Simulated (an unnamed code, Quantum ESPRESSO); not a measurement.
# AlN (Fm-3m): from the cell to the phonon bands, part 3 of 4

Wanted: phonon bands, density of states and zone-centre response of AlN (Fm-3m).

Quantum ESPRESSO 7.5; DFT LDA, scalar-relativistic, plane waves, GBRV ultrasoft pseudopotentials.

So far, highest frequency (cm⁻¹): step 7 (dispersion) 891. The relaxed cell has a = 4.018 Å (conventional setting).

**10. Sum rules set otherwise (asr crystal)**

The rule can be imposed in more than one way; the choices should agree where the raw error is small.

dynmat.in

```
&INPUT
  fildyn = 'x.dyn1'
  asr    = 'crystal'
  lperm  = .true.
/
```

Run with:

```bash
dynmat.x -in dynmat.in > dynmat.out
```

The program printed:

```text
[banner, memory and clock lines left out]
Program DYNMAT v.7.5

     Reading Dynamical Matrix from file x.dyn1
     ...Force constants read
     ...epsilon and Z* read
     Acoustic Sum Rule: || Z*(ASR) - Z*(orig)|| =    1.577490E-02
     Acoustic Sum Rule: ||dyn(ASR) - dyn(orig)||=    1.106357E-04
     A direction for q was not specified:TO-LO splitting will be absent

     Polarizability (A^3 units)
     multiply by 0.422010 for Clausius-Mossotti correction
         5.300738   -0.000000   -0.000000
        -0.000000    5.300738    0.000000
        -0.000000    0.000000    5.300738

     IR activities are in (D/A)^2/amu units

# mode   [cm-1]    [THz]      IR
    1      0.00    0.0000    0.0000
    2      0.00    0.0000    0.0000
    3      0.00    0.0000    0.0000
    4    476.47   14.2841   22.0192
    5    476.47   14.2841   22.0192
    6    476.47   14.2841   22.0192

Electronic dielectric permittivity tensor (relative, adimensional)
         5.108839   -0.000000   -0.000000
        -0.000000    5.108839    0.000000
        -0.000000    0.000000    5.108839

 ... with zone-center polar mode contributions
        17.869212    0.000000    0.000000
         0.000000   17.869212    0.000000
         0.000000    0.000000   17.869212
```

Zone-centre frequencies as printed; negative means imaginary. Modes:

```tsv
mode	frequency (cm⁻¹)
1	0
2	0
3	0
4	476.5
5	476.5
6	476.5
```

Against the first rule no mode moves by more than 0.1 cm⁻¹.

**11. Sum rules set otherwise: a sum rule for molecules or wires on a crystal**

This rule also removes rotations, which suits molecules and not a crystal; it is tried to see the harm.

dynmat.in

```
&INPUT
  fildyn = 'x.dyn1'
  asr    = 'zero-dim'
  lperm  = .true.
/
```

Run with:

```bash
dynmat.x -in dynmat.in > dynmat.out
```

The program printed:

```text
[banner, memory and clock lines left out]
Program DYNMAT v.7.5

     Reading Dynamical Matrix from file x.dyn1
     ...Force constants read
     ...epsilon and Z* read
     Acoustic Sum Rule: || Z*(ASR) - Z*(orig)|| =    5.932982E+00
     Acoustic Sum Rule: ||dyn(ASR) - dyn(orig)||=    4.481060E-01
     A direction for q was not specified:TO-LO splitting will be absent

     Polarizability (A^3 units)
     multiply by 0.422010 for Clausius-Mossotti correction
         5.300738   -0.000000   -0.000000
        -0.000000    5.300738    0.000000
        -0.000000    0.000000    5.300738

     IR activities are in (D/A)^2/amu units

# mode   [cm-1]    [THz]      IR
    1     -0.00   -0.0000    0.0000
    2     -0.00   -0.0000    0.0000
    3     -0.00   -0.0000    0.0000
    4      0.00    0.0000    0.0000
    5      0.00    0.0000    0.0000
    6    476.47   14.2841   22.0192

Electronic dielectric permittivity tensor (relative, adimensional)
         5.108839   -0.000000   -0.000000
        -0.000000    5.108839    0.000000
        -0.000000    0.000000    5.108839

 ... with zone-center polar mode contributions
         9.362297   -4.253458   -4.253458
        -4.253458    9.362297    4.253458
        -4.253458    4.253458    9.362297
```

The run ended normally, but on settings that are not sound.

The fault: a sum rule for molecules or wires on a crystal; 2 optical modes are projected out to zero frequency, as if they were rotations, and the static dielectric tensor is spoilt.

For a crystal the rule has to be 'simple' or 'crystal'.

Zone-centre frequencies as printed; negative means imaginary. Modes:

```tsv
mode	frequency (cm⁻¹)
1	0
2	0
3	0
4	0
5	0
6	476.5
```

**12. Modes along a direction of q (1 0 0)**

A longitudinal polar mode sets up a macroscopic field that stiffens it; the term hangs on the direction from which q goes to zero.

dynmat.in

```
&INPUT
  fildyn = 'x.dyn1'
  asr    = 'simple'
  q(1)   = 1.0
  q(2)   = 0.0
  q(3)   = 0.0
/
```

Run with:

```bash
dynmat.x -in dynmat.in > dynmat.out
```

The program printed:

```text
[banner, memory and clock lines left out]
Program DYNMAT v.7.5

     Reading Dynamical Matrix from file x.dyn1
     ...Force constants read
     ...epsilon and Z* read

     Polarizability (A^3 units)
     multiply by 0.422010 for Clausius-Mossotti correction
         5.300738   -0.000000   -0.000000
        -0.000000    5.300738    0.000000
        -0.000000    0.000000    5.300738

     IR activities are in (D/A)^2/amu units

# mode   [cm-1]    [THz]      IR
    1      0.00    0.0000    0.0000
    2      0.00    0.0000    0.0000
    3      0.00    0.0000    0.0000
    4    476.51   14.2856   22.0192
    5    476.51   14.2856   22.0192
    6    891.12   26.7151   22.0192
```

Numbers from this step:

```
highest mode moved by the LO-TO term : 891.1 cm⁻¹
```

Zone-centre frequencies as printed; negative means imaginary. Modes:

```tsv
mode	frequency (cm⁻¹)
1	0
2	0
3	0
4	476.5
5	476.5
6	891.1
```

The field moves one mode, from 476 to 891 cm⁻¹; the others stay.

**13. The dispersion under another sum rule (asr no)**

The sum rule corrects the force constants themselves, so it can shift branches at any wavevector, low ones most.

matdyn.in

```
&INPUT
  asr              = 'no'
  flfrc            = 'x.fc'
  flfrq            = 'x.freq'
  flvec            = 'x.modes'
  q_in_band_form   = .true.
  q_in_cryst_coord = .true.
/
8
  0.0000000   0.0000000   0.0000000   8  ! GAMMA
  0.0000000   0.5000000   0.5000000   8  ! X
  0.0000000   0.6250000   0.3750000   1  ! U
 -0.3750000   0.3750000   0.0000000   8  ! K
  0.0000000   0.0000000   0.0000000   8  ! GAMMA
  0.0000000   0.5000000   0.0000000   8  ! L
 -0.2500000   0.5000000   0.2500000   8  ! W
  0.0000000   0.5000000   0.5000000   1  ! X
```

Run with:

```bash
matdyn.x -in matdyn.in > matdyn.out
```

The program printed:

```text
[banner, memory and clock lines left out]
Program MATDYN v.7.5

 mass for atomic type   1 not given; uses mass from file x.fc
 mass for atomic type   2 not given; uses mass from file x.fc
```

Read from the output:

| Item | Value |
| --- | --- |
| lowest frequency on the path | -6.416 cm⁻¹ |

Matdyn.x, sum rule no. The phonon branches at the labelled points (cm⁻¹):

```tsv
point	branch 1	branch 2	branch 3	branch 4	branch 5	branch 6
Γ	-6	-6	-6	476	476	891
halfway	272	272	390	533	533	788
X	332	332	476	579	579	729
halfway	335	370	469	569	609	724
U	338	447	449	542	668	705
jump to K	338	447	449	542	668	705
halfway	237	325	449	466	555	814
Γ	-6	-6	-6	476	476	891
halfway	220	220	434	475	475	858
L	310	310	458	458	686	762
halfway	330	370	514	549	617	737
W	397	425	425	607	671	671
halfway	367	369	463	593	607	717
X	332	332	476	579	579	729
```

The phonon branches as a text plot (rows in cm⁻¹):

```
    872 |****                      **********
    835 |    *                   **          **
    798 |     **                *              **
    760 |       **            **                 *****
    723 |         ************                        **     ****
    685 |                 **                     ***    *****
    648 |                *  **                  *   *  **  **
    611 |              **     **               *     **  ******
    573 |         *******       *                       *     ***
    536 |     ****       ** **   **          **      ***
    498 | ****             *****   ***              *** *
    461 |*        *********   ***********************    *  *****
    424 |       **       * *                *           ****
    386 |     **       **   **   **                   ** *****
    349 |            *******  **           *         ****    ****
    311 |    *  *****       **  *               ******
    274 |     **              ** ****          *
    237 |  ***                  *        ** ***
    199 |                        ****
    162 |  **                              *
    124 | *                        ***  ***
     87 | *                          *
     50 |                               *
     12 |*                            **
         Γ           X  U|K            Γ         L        W     X
```

At the labelled points the branches move by no more than 6.5 cm⁻¹.

(Continued in part 4 of 4.)

[Host names and launcher messages were left out of these logs when they were recorded.]

[Logs are printed without paths, hosts, clocks, repeated set-up lines and the standing remarks that a program may print on its own settings, such as how far it seeks lower states.]

[Hosts, paths, dates, database ids (printed as entryN), source tags and the programs' standing remarks are cut or masked in the printed files.]
